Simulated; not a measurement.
# Na_i (8-fold void) in Na2WO4 (Fd-3m), charge +1, part 2 of 2

How does the lattice of Na2WO4 (Fd-3m) respond to Na_i (8-fold void) at charge +1, and which states lie at the filling edge? The model is a cell of 56 host atoms with 1 Na put in.

Plane-wave PAW DFT, PBEsol; relaxation and single points of a defect supercell at fixed charge in a uniform background.

So far: Set-up; Relaxation, PBEsol.

### 3. Single point

Level of this step: plane-wave PAW DFT, PBEsol; single point of a charged defect supercell on the structure relaxed with PBEsol.

The relaxed structure is kept and the sampling changed to a 2×2×2 shifted mesh. This run also reports how far each state near the gap is spread.

The sampling is now a 2×2×2 shifted mesh.

qp1.point/input.yaml reads:

```yaml
crystal:
  checkpoint: "../qp1.relax.run"
  host: checkpoint
total_charge: 1
basis:
  ecutwfc: 420
  xc_grid: 2
hamiltonian:
  xc: pbesol
kpoints:
  mp_grid: { grid: [2, 2, 2], shift: [0.5, 0.5, 0.5] }
scf:
  occupations: { method: fermi_dirac, width: 0.01 }
  max_iter: 60
output:
  forces: true
  eigenvalues: true
  charged_corrections:
    epsilon: 2.87
    static_epsilon: 6.09
    defect_position: [0.25, 0.25, 0.25]
  eigenstates: { localisation: true }
  populations: true
  band_densities: [{ bands: [v1, v1] }, { bands: [c1, c1] }]
  write_density: true
  write_potential: true
  volumetric_format: npy
  elf: true
checkpoint:
  read: "../qp1.relax.run"
  write: "../qp1.point.run"
  compress: false
  write_wavefunctions: false
  write_every: 100000
```

Run with:

```sh
$ dft run input.yaml --threads 4 --pin off --max-ram 7536MiB --backend cpu --events-out ev --progress --plain --runs-dir out
```

Numbers of over 12 decimals in the logs are rounded to 6 here.

Log:

```text
[...]
crystal.checkpoint: the structure is that of <dir>, a `relax` run, at its step 5: its result, under pbesol at a charge of 1 e; 57 atoms read, 0 with a starting moment; crystal.structure_sha256 for this input is
[...]
Crystal: 57 atoms, lattice volume = 755.835 Å³
Basis set: ecut = 420 eV, 14771 PW (Γ), exchange–correlation on 128×128×128 points (8 copies of the dense FFT grid, shifted against one another)
Bands: 285, of which v1, the nominal top of the filled ones, is band 228 counted from 1 (227 counted from 0)
Symmetry: 1 space group operations
[...]
k-points: 4 of 8 (time reversal used)
[...]
Stability of the state it starts from, as read at its close in the unpolarized treatment: not read negative (Ritz values of 1 − χ₀K, real part plus size of imaginary part, from 0.93 to 1.1, by its mixing steps under no symmetry)
[...]
iter 1 solved again at ethr=3.46e-8 eV; its pass at ethr=3.10e-3 eV (dr2=1.58e-4 eV) is discarded
[...]
SCF iter   5: F=-125135.219355 eV  HF=-125135.219355 eV  |F-HF|=3.64e-9  |Δ(HF+E_count)|=  4.07e-10  Δρ=2.22e-6  dr2=3.33e-8  ethr=2.19e-11  ⟨swp⟩=8.0  Hψ=6226  notcnv=0
SCF 1 converged in 5 iterations: F = -125135.219355 eV  dr2 = 3.33e-8
[...]
SCF converged after 5 iterations
Free energy (F): -125135.219355 eV
[...]
Internal energy: -125135.219355 eV  (E = F + TS)
E sigma→0 (E₀):  -125135.219355 eV
Fermi energy:    7.169260 eV
[...]
--- Forces (eV/Å), atoms counted from 1 ---
  atom   1  Na     0.00057239     0.00009906    -0.00088791
  atom   2  Na    -0.00054098     0.00184290     0.00165182
  [... 2 atoms left out ...]
  atom   5  Na    -0.00067150     0.00003090     0.00082989
  [... 3 atoms left out ...]
  atom   9  Na    -0.00004619    -0.00040467    -0.00013177
  [... 3 atoms left out ...]
  atom  13  Na    -0.00023414     0.00042665     0.00118463
  [... 24 atoms left out ...]
  atom  38  O      0.00299076     0.00275584     0.00242851
  [... 2 atoms left out ...]
  atom  41  O      0.00141545    -0.00280177    -0.00385502
  [... 3 atoms left out ...]
  atom  45  O     -0.00264520     0.00019037    -0.00208917
  [... 3 atoms left out ...]
  atom  49  O     -0.00204202    -0.00294073    -0.00025157
  [... 3 atoms left out ...]
  atom  53  O     -0.00061329    -0.00052952    -0.00034129
  [... 3 atoms left out ...]
  atom  57  Na     0.00166758    -0.00035984    -0.00015610
  max |Σ_I F_I| component: 2.83e-5 eV/Å
--- Charged-cell corrections in eV (Makov–Payne, q = +1.000 e, ε = 2.870 of the electrons, 6.090 with the ions) ---
[...]
E_corr1          = +0.781392  (monopole, q²α_M/2εL)
  F Makov-Payne    = n/a  (the rows are of the electrons' constant alone; dft place-levels tells what screens the charge)
[...]
--- Band table (eV) ---
[...]
[... further k-points left out ...]
--- Löwdin populations: 57 sites ---
  site symbol       q [e]
     0     Na      8.2505
     1     Na      8.2590
  [... 2 atoms left out ...]
     4     Na      8.2506
  [... 3 atoms left out ...]
     8     Na      8.2506
  [... 3 atoms left out ...]
    12     Na      8.2505
  [... 24 atoms left out ...]
    37      O      6.7385
  [... 2 atoms left out ...]
    40      O      6.7790
  [... 3 atoms left out ...]
    44      O      6.7782
  [... 3 atoms left out ...]
    48      O      6.7782
  [... 3 atoms left out ...]
    52      O      6.7783
  [... 3 atoms left out ...]
    56     Na      8.2376
  spilling = 0.004522 (of n_electrons = 456.000000)
--- Band densities, each state counted as filled ---
  window                                       electrons  max residual (eV)  cut levels
  bands: [v1, v1]                               2.000000             2.8e-9           0
  bands: [c1, c1]                               2.000000             6.5e-5           0
```

Wall time 59 s (4 threads of Arm Neoverse V1, shared host); peak memory 3.9 GiB; 3.8 min of CPU time.

Under PBEsol at a 2×2×2 shifted mesh the largest force component on this structure is 0.01 eV/Å.

States next to the filling edge at the first k-point, on the run's own zero (eigenstates.tsv). The participation number counts the atoms that a state is spread over, of 57; bands count from 0.

```
spin  band  energy (eV)  occupation  participation  largest share on  share
both   222        4.452        2.00           22.1               O40   0.12
both   223        4.452        2.00           21.9               O40   0.12
both   224        4.470        2.00           26.8               O28   0.05
both   225        4.520        2.00           25.5               O40   0.09
both   226        4.520        2.00           25.5               O40   0.09
both   227        4.536        2.00           21.5               O36   0.08
both   228        9.800        0.00           18.3               W19   0.10
both   229        9.831        0.00           15.3               W23   0.19
both   230        9.832        0.00           15.6               W21   0.14
both   231        9.851        0.00           19.0               W24   0.13
both   232        9.851        0.00           19.3               W24   0.13
```

Under PBEsol at the first k-point of a 2×2×2 shifted mesh, the highest filled state is spread over 21 of 57 atoms, and the lowest empty one, 5.26 eV above it, is spread over 18 of 57 atoms.

Löwdin populations of the atoms near the centre, and their excess over far atoms of the same element, which can also hold differences between inequivalent host sites (the log counts sites from 0):

```
atom  distance from the centre (Å)  electrons  excess
Na57                          0.01      8.238  -0.021
 O41                          2.13      6.779   0.051
 O53                          2.14      6.778   0.051
 O49                          2.14      6.778   0.051
 O45                          2.14      6.778   0.051
 Na5                          2.35      8.251  -0.008
 Na9                          2.35      8.251  -0.008
Na13                          2.35      8.251  -0.008
```

Smooth density of the highest filled band in the ac plane at fractional y = 0.250, through the centre, with atoms of W and Na within 0.45 Å of it.

Ten steps, logarithmic in the rise over the least value, from '0' (0.00 × 1e-3 Å⁻³) to '9' (2.37 × 1e-3 Å⁻³), each cell a mean:
```
24565412565433466541256654
56787624788755677642356765
67999735899865677531246776
57999634799865665420124665
46787423577654443100002444
12443434444321221000001121
34665433466533332100001333
57898524789865554310014555
67999735899865676531245676
57898635799865677642356776
35676523677644566642356665
13455312455421456541245552
25665312456542466652366653
46776412567754678873578875
56776312467765789974589986
56664201356655689974589975
34432000134433567644457764
11110000001111233323323321
22221000012222355534345543
45553100245544678863478875
56765301467765789974589986
56776412577765689974589975
45665312467653567762478764
13554311455421356541256542
```
Columns run along a (9.1 Å), rows up along c (9.1 Å). Atoms in or near the plane, at fractional coordinates: W at (0.25, 0.75), W at (0.75, 0.25), Na at (0.25, 0.25).

Smooth density of the lowest empty band in the ac plane at fractional y = 0.250, through the centre, with atoms of W and Na within 0.45 Å of it.

Ten steps, logarithmic in the rise over the least value, from '0' (0.00 Å⁻³) to '9' (0.18 Å⁻³), each cell a mean:
```
00000000000000000000000000
00000233100000000000000000
00002566400000000000000000
00002799500000000000000000
00012698421000000000000000
00146666652000000000000000
00035687542000000000000000
00002799500000000000000000
00002687510000000000000000
00001354200000000000000000
00000111000000000000000000
00000000000000000000000000
00000000000000000000000000
00011000010000000000000000
00111000011000000013200000
00110000001000002226512100
00000000000000035766676410
00000011000000147996798630
00000010000000146986698520
00000000001000014536544310
00110000011100000025400000
00011000111000000001100000
00000000000000000000000000
00000000000000000000000000
```
Columns run along a (9.1 Å), rows up along c (9.1 Å). Atoms in or near the plane, at fractional coordinates: W at (0.25, 0.75), W at (0.75, 0.25), Na at (0.25, 0.25).

Valence density in the ac plane at fractional y = 0.250, through the centre, with atoms of W and Na within 0.45 Å of it. It is the smooth field of the valence electrons, not physical close to the nuclei.

Values in e/Å³, 13 rows by 16 columns, each cell a mean:
```
 0  0  0  0  0  0  0  0  0  0  0  0  0  0  0  0
 0  0  0  0  0  0  0  0  0  0  0  0  0  0  0  0
 0  0  1  3  4  1  0  0  0  0  0  0  0  0  0  0
 0  0  1  4  5  2  0  0  0  0  0  0  0  0  0  0
 0  0  0  1  1  0  0  0  0  0  0  0  0  0  0  0
 0  0  0  0  0  0  0  0  0  0  0  0  0  0  0  0
 0  0  0  0  0  0  0  0  0  0  0  0  0  0  0  0
 0  0  0  0  0  0  0  0  0  0  0  0  0  0  0  0
 0  0  0  1  1  0  0  0  0  0  0  2  2  1  0  0
 0  0  0  7 12  1  0  0  0  0  1  4  5  2  0  0
 0  0  0  2  3  0  0  0  0  0  1  2  3  1  0  0
 0  0  0  0  0  0  0  0  0  0  0  0  0  0  0  0
 0  0  0  0  0  0  0  0  0  0  0  0  0  0  0  0
```
Columns run along a (9.1 Å), rows up along c (9.1 Å). Atoms in or near the plane, at fractional coordinates: W at (0.25, 0.75), W at (0.75, 0.25), Na at (0.25, 0.25).

From the caveats of place-levels on the PBEsol run of this state at a 2×2×2 shifted mesh, each cut to its opening words:

- charge +1: it parts from the run at its places by a charge that spreads by about 3.6 Å along one vector (1.6 Å or more is wide), by its potential at epsilon 2.87, taken [...]

### 4. Results

```json
{
  "charge": "+1",
  "total moment": "none, the run has no spin polarisation",
  "energy gained in the first finished relaxation of this state as set up": "3.27 eV, from the start as set up",
  "largest displacement from the places given at the start": "0.38 Å",
  "neighbours of Na57": "O 2.14, O 2.14, O 2.14, O 2.14, Na 2.35, Na 2.35, Na 2.35, Na 2.35 Å",
  "highest filled state at the first k-point": "spread over 21 of 57 atoms",
  "lowest empty state at the first k-point": "5.26 eV above it, spread over 18 of 57 atoms"
}
```

What this shows: At charge +1 the cell relaxes by 3.27 eV from its start (a figure that depends in part on that start) in its first finished relaxation; after the last one (PBEsol) atoms stand up to 0.38 Å from the places given at the start; at the first k-point the highest filled state is spread over 21 of 57 atoms and the lowest empty one lies 5.26 eV above it. place-levels (PBEsol) holds charge +1 at 0 μB, and puts (+1/0) at 4.92 eV (no change of the lowest state) above the valence top, with a gap of 4.98 eV. The energy fell by 3.269 eV from the randomly displaced start; against the sites as typed, Na1 ends farthest off, by 0.38 Å, once the mean shift is taken out. Against a neutral run at the same places, place-levels reads the difference in charge as wide (3.56 Å where it is widest against the cell, wide from 1.58 Å); the carrier so read can be that of either run. Limits: PBEsol makes the gap too small and tends to spread out bound carriers; spin–orbit coupling, which can matter with heavy atoms, is left out.

[Logs are printed without paths, hosts, clocks, repeated set-up lines and the standing remarks that a program may print on its own settings, such as how far it seeks lower states.]

[Hosts, paths, dates, database ids (printed as entryN), source tags and the programs' standing remarks are cut or masked in the printed files.]

[A defect's name tells the site on which it was built; relaxed atoms can leave that site.]

[For some hosts the program warned that the k-mesh of the response run may be too coarse for force constants and the static dielectric constant; such warnings are not shown here.]
